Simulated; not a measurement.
**Preparing LaNbO4 (I4_1/a) as a host crystal**

Aim: the runs on the perfect crystal LaNbO4 (I4_1/a) that a defect calculation needs first.

Method: plane-wave PAW DFT, LDA; single point of the host's primitive cell on a dense mesh, in the first sound run; inputs show where later runs differ.

## 1. Starting point

The structure is tetragonal, space group I4_1/a (No. 88). The conventional cell has a = 5.327 Å, b = 5.327 Å, c = 11.315 Å, α = 90.00°, β = 90.00°, γ = 90.00°. Nearest to La lie 8 O at 2.46 Å. Nearest to Nb lie 4 O at 1.86 Å. Nearest to O lie 1 Nb at 1.86 Å and 2 La at 2.46 Å. Farther neighbours and most contacts between anions are not listed.

## 2. Primitive cell on a dense mesh

A dense mesh gives the host's converged energy, against which the supercell's sampling is tested.

Contents of dense/input.yaml:

```yaml
crystal:
  lattice:
    - [-2.6634128982, 2.6634128982, 5.6574430435]
    - [2.6634128982, -2.6634128982, 5.6574430435]
    - [2.6634128982, 2.6634128982, -5.6574430435]
  atoms:
    - { symbol: La, position: [0.0, 0.0, 0.0] }
    - { symbol: La, position: [0.75, 0.25, 0.5] }
    - { symbol: Nb, position: [0.5, 0.5, 0.0] }
    - { symbol: Nb, position: [0.25, 0.75, 0.5] }
    - { symbol: O, position: [0.6515750928, 0.5803471462, 0.4094393592] }
    - { symbol: O, position: [0.3303471462, 0.4209077871, 0.4287720534] }
    - { symbol: O, position: [0.9921357336, 0.9015750928, 0.5712279466] }
    - { symbol: O, position: [0.1709077871, 0.2421357336, 0.5905606408] }
    - { symbol: O, position: [0.5790922129, 0.0078642664, 0.9094393592] }
    - { symbol: O, position: [0.7578642664, 0.3484249072, 0.9287720534] }
    - { symbol: O, position: [0.4196528538, 0.8290922129, 0.0712279466] }
    - { symbol: O, position: [0.0984249072, 0.6696528538, 0.0905606408] }
basis:
  ecutwfc: 420
  xc_grid: 2
hamiltonian:
  xc: lda
kpoints:
  mp_grid: { grid: [7, 7, 7] }
scf:
  occupations: { method: fermi_dirac, width: 0.01 }
  max_iter: 80
```

Started as:

```sh
$ dft run input.yaml --threads 4 --pin off --max-ram 15073MiB --backend cpu --events-out ev --progress --plain --runs-dir out
```

Numbers of over 12 decimals in the logs are rounded to 6 here.

Log:

```text
Engine: dft, aarch64-unknown-linux-gnu
Pseudopotentials: kind: paw
Pseudopotential: La, paw, valence charge 11, recommended cutoff 420 eV (normal), La.paw
Pseudopotential: Nb, paw, valence charge 13, recommended cutoff 420 eV (normal), Nb.paw
Pseudopotential: O, paw, valence charge 6, recommended cutoff 420 eV (normal), O.paw
Functional definition: SPW92
  exchange = slater_x
  correlation = pw_c
Crystal: 12 atoms, lattice volume = 160.530 Å³
Basis set: ecut = 420 eV, 3131 PW (Γ), exchange–correlation on 96×96×96 points (8 copies of the dense FFT grid, shifted against one another)
Bands: 60, of which v1, the nominal top of the filled ones, is band 48 counted from 1 (47 counted from 0)
Symmetry: 8 space group operations
Space group: I41/a (ITA 88), of the structure as read, at distance tolerance 5.4e-5 Å
k-points: 52 of 343
Non-local potential: La, projectors of the file, l = 0: 3, l = 1: 2, l = 2: 2, l = 3: 3
Non-local potential: Nb, projectors of the file, l = 0: 3, l = 1: 2, l = 2: 2, l = 3: 1
Non-local potential: O, projectors of the file, l = 0: 2, l = 1: 2, l = 2: 1
PAW form: soft (Blöchl's): semilocal exchange-correlation on the pseudo side does not see the compensation charge
PAW frozen core: La, regenerated for the run's functional, and the local potential with it (the file was generated under x = pbe(κ = 0.804, μ = 0.219515), c = pbe(β = 0.066725))
PAW frozen core: Nb, regenerated for the run's functional, and the local potential with it (the file was generated under x = pbe(κ = 0.804, μ = 0.219515), c = pbe(β = 0.066725))
PAW frozen core: O, regenerated for the run's functional, and the local potential with it (the file was generated under x = pbe(κ = 0.804, μ = 0.219515), c = pbe(β = 0.066725))
PAW one-centre angular grid: La, 590 points (default); XC on 64 Gauss nodes
PAW one-centre angular grid: Nb, 590 points (default); XC on 64 Gauss nodes
PAW one-centre angular grid: O, 110 points (default); XC on 64 Gauss nodes
Initial density: superposition of atomic densities (neutral atoms: chi_scale 0, normalization atom), corrected by the library's trained network
Initial wavefunctions: pseudopotential atomic-orbital guess
Functional: x = slater, c = lda
SCF iter   1: F=—  HF=-25497.967426 eV  |F-HF|=—  |Δ(HF+E_count)|=         —  Δρ=1.80e-2  dr2=4.92e-1  ethr=1.77e-3  ⟨swp⟩=7.1  Hψ=13584  notcnv=0
preconditioner: auto → Resta (q_TF=auto, 2.504 Å⁻¹)  ε∞=5.8  [insulator: Δε(μ)=3.918 eV  Ē_g=11.622 eV  σ=0.010 eV  W_gap=1.00  n_scr=36 (ndim 8)  ℏωp=25.5 eV  f_vac=0.025  D(μ)=0.00/eV (n_scr^D=0)  ε∞_Penn≈5.8]
SCF iter   2: F=—  HF=-25497.867381 eV  |F-HF|=—  |Δ(HF+E_count)|=   1.00e-1  Δρ=6.68e-3  dr2=4.67e-2  ethr=5.12e-4  ⟨swp⟩=2.8  Hψ=5753  notcnv=0  defer=410
SCF iter   3: F=—  HF=-25497.858094 eV  |F-HF|=—  |Δ(HF+E_count)|=   9.29e-3  Δρ=2.57e-3  dr2=6.49e-3  ethr=4.86e-5  ⟨swp⟩=2.7  Hψ=4220  notcnv=0  defer=150
automatic band count: iteration 3 solves 55 bands in place of 60: the levels show a gap, and the empty bands left out lie too high to hold charge; the band table lists the bands solved (type scf.n_extra_bands for more)
SCF iter   4: F=—  HF=-25497.856579 eV  |F-HF|=—  |Δ(HF+E_count)|=   1.51e-3  Δρ=4.20e-4  dr2=3.10e-4  ethr=6.76e-6  ⟨swp⟩=3.8  Hψ=4913  notcnv=0  defer=150
SCF iter   5: F=—  HF=-25497.856551 eV  |F-HF|=—  |Δ(HF+E_count)|=   2.88e-5  Δρ=8.76e-5  dr2=1.55e-5  ethr=3.22e-7  ⟨swp⟩=2.6  Hψ=5189  notcnv=0  defer=150
SCF iter   6: F=—  HF=-25497.856643 eV  |F-HF|=—  |Δ(HF+E_count)|=   9.23e-5  Δρ=1.59e-5  dr2=4.55e-7  ethr=1.62e-8  ⟨swp⟩=2.2  Hψ=4565  notcnv=0  defer=150
SCF iter   7: F=-25497.856643 eV  HF=-25497.856643 eV  |F-HF|=4.01e-9  |Δ(HF+E_count)|=   1.39e-7  Δρ=3.30e-6  dr2=2.05e-8  ethr=1.67e-10  ⟨swp⟩=3.0  Hψ=5863  notcnv=0
SCF 1 converged in 7 iterations: F = -25497.856643 eV  dr2 = 2.05e-8
  greatest PAW one-centre occupation: 0.998 electrons in one spin orbital (limit 2), on the Nb atom at site 3 (counted from 0), in its partial waves of l = 0
SCF converged after 7 iterations
Free energy (F): -25497.856643 eV
Harris-Foulkes:  -25497.856643 eV  (|F-HF|=4.01e-9)
Internal energy: -25497.856643 eV  (E = F + TS)
E sigma→0 (E₀):  -25497.856643 eV
Fermi energy:    11.099247 eV
--- Per-component energies (eV) ---
  E_band       = -331.688523
  E_kinetic    = 2575.346986
  E_local      = -5251.292135  (includes V_loc(G=0)·N_el)
  E_nonlocal   = 840.977483
  E_hartree    = 1811.873984
  E_xc         = -1209.046614
  E_vxc        = -1470.308537  (∫ρ·V_xc dr)
  E_paw        = -17594.452474  (= ΣΔE_a)
  E_vpaw       = -650.178061  (= ΣTr[D̂ρ^β])
  E_aug_tail   = 0.019985  (compensation charges beyond the density's cutoff)
  E_ewald      = -6673.556052
  E_core_change = 2.272193  (= ΣΔE_core)
  E_smearing   = -0.000000  (= −TS)
  E_closure    = 0.000000  (closes the sum)
  Σ components = -25497.856643   (vs F -25497.856643, Δ=0.00e0)
```

Wall time 6.4 s (4 threads of Arm Neoverse V1, shared host); peak memory 0.79 GiB; 24 s of CPU time.

## 3. Self-consistent run

This step: plane-wave PAW DFT, LDA; single point of the defect-free supercell, a test of its k-points.

System of this step: LaNbO4 (I4_1/a). The cell holds 144 atoms: 24 La, 24 Nb and 96 O. Cell: a = 13.593 Å, b = 13.593 Å, c = 20.390 Å, α = 133.9°, β = 133.9°, γ = 67.3°.

Contents of pristine.sampling/input.yaml:

```yaml
crystal:
  lattice:
    - [-5.3268257964, 5.3268257964, 11.3148860869]
    - [5.3268257964, -5.3268257964, 11.3148860869]
    - [7.9902386946, 7.9902386946, -16.9723291304]
  atoms:
    - { symbol: La, position: [0.0, 0.0, 0.0] }
    - { symbol: La, position: [0.375, 0.125, 0.1666666667] }
    - { symbol: Nb, position: [0.25, 0.25, 0.0] }
    - { symbol: Nb, position: [0.125, 0.375, 0.1666666667] }
    - { symbol: O, position: [0.3257875464, 0.2901735731, 0.1364797864] }
    - { symbol: O, position: [0.1651735731, 0.2104538936, 0.1429240178] }
    - { symbol: O, position: [0.4960678668, 0.4507875464, 0.1904093155] }
    - { symbol: O, position: [0.0854538936, 0.1210678668, 0.1968535469] }
    - { symbol: O, position: [0.2895461064, 0.0039321332, 0.3031464531] }
    - { symbol: O, position: [0.3789321332, 0.1742124536, 0.3095906845] }
    - { symbol: O, position: [0.2098264269, 0.4145461064, 0.0237426489] }
    - { symbol: O, position: [0.0492124536, 0.3348264269, 0.0301868803] }
    - { symbol: La, position: [0.0, 0.0, 0.3333333333] }
    - { symbol: La, position: [0.375, 0.125, 0.5] }
    - { symbol: Nb, position: [0.25, 0.25, 0.3333333333] }
    - { symbol: Nb, position: [0.125, 0.375, 0.5] }
    - { symbol: O, position: [0.3257875464, 0.2901735731, 0.4698131197] }
    - { symbol: O, position: [0.1651735731, 0.2104538936, 0.4762573511] }
    - { symbol: O, position: [0.4960678668, 0.4507875464, 0.5237426489] }
    - { symbol: O, position: [0.0854538936, 0.1210678668, 0.5301868803] }
    - { symbol: O, position: [0.2895461064, 0.0039321332, 0.6364797864] }
    - { symbol: O, position: [0.3789321332, 0.1742124536, 0.6429240178] }
    - { symbol: O, position: [0.2098264269, 0.4145461064, 0.3570759822] }
    - { symbol: O, position: [0.0492124536, 0.3348264269, 0.3635202136] }
    - { symbol: La, position: [0.0, 0.0, 0.6666666667] }
    - { symbol: La, position: [0.375, 0.125, 0.8333333333] }
    - { symbol: Nb, position: [0.25, 0.25, 0.6666666667] }
    - { symbol: Nb, position: [0.125, 0.375, 0.8333333333] }
    - { symbol: O, position: [0.3257875464, 0.2901735731, 0.8031464531] }
    - { symbol: O, position: [0.1651735731, 0.2104538936, 0.8095906845] }
[... 108 atom lines left out ...]
    - { symbol: O, position: [0.9960678668, 0.9507875464, 0.8570759822] }
    - { symbol: O, position: [0.5854538936, 0.6210678668, 0.8635202136] }
    - { symbol: O, position: [0.7895461064, 0.5039321332, 0.9698131197] }
    - { symbol: O, position: [0.8789321332, 0.6742124536, 0.9762573511] }
    - { symbol: O, position: [0.7098264269, 0.9145461064, 0.6904093155] }
    - { symbol: O, position: [0.5492124536, 0.8348264269, 0.6968535469] }
basis:
  ecutwfc: 420
  xc_grid: 2
hamiltonian:
  xc: lda
kpoints:
  mp_grid: { grid: [1, 1, 1] }
scf:
  occupations: { method: fermi_dirac, width: 0.01 }
  max_iter: 80
```

Log:

```text
[...]
Crystal: 144 atoms, lattice volume = 1926.364 Å³
Basis set: ecut = 420 eV, 37643 PW (Γ), exchange–correlation on 192×192×288 points (8 copies of the dense FFT grid, shifted against one another)
Bands: 720, of which v1, the nominal top of the filled ones, is band 576 counted from 1 (575 counted from 0)
Symmetry: 24 space group operations
[...]
k-points: 1
[...]
SCF iter   1: F=—  HF=-305975.570801 eV  |F-HF|=—  |Δ(HF+E_count)|=         —  Δρ=1.80e-2  dr2=5.90e0  ethr=1.77e-3  ⟨swp⟩=7.0  Hψ=3085  notcnv=0
[...]
SCF iter   8: F=-305974.246386 eV  HF=-305974.246386 eV  |F-HF|=4.90e-7  |Δ(HF+E_count)|=   1.16e-6  Δρ=7.22e-6  dr2=9.61e-7  ethr=8.68e-11  ⟨swp⟩=2.0  Hψ=1677  notcnv=0
SCF 1 converged in 8 iterations: F = -305974.246386 eV  dr2 = 9.61e-7
[...]
SCF converged after 8 iterations
Free energy (F): -305974.246386 eV
[...]
Internal energy: -305974.246386 eV  (E = F + TS)
E sigma→0 (E₀):  -305974.246386 eV
Fermi energy:    11.077636 eV
[...]
```

Elapsed: 46 s, on 4 threads; peak memory 3.6 GiB; 3 min of CPU time.

This step gave:

```
energy over dense mesh : 2.31e-4 eV/atom
```

(Part 1 of 3 ends here.)

[Logs are printed without paths, hosts, clocks, repeated set-up lines and the standing remarks that a program may print on its own settings, such as how far it seeks lower states.]

[Hosts, paths, dates, database ids (printed as entryN), source tags and the programs' standing remarks are cut or masked in the printed files.]

[Runs of the host that timed out are not shown.]

[For some hosts the program warned that the k-mesh of the response run may be too coarse for force constants and the static dielectric constant; such warnings are not always shown.]
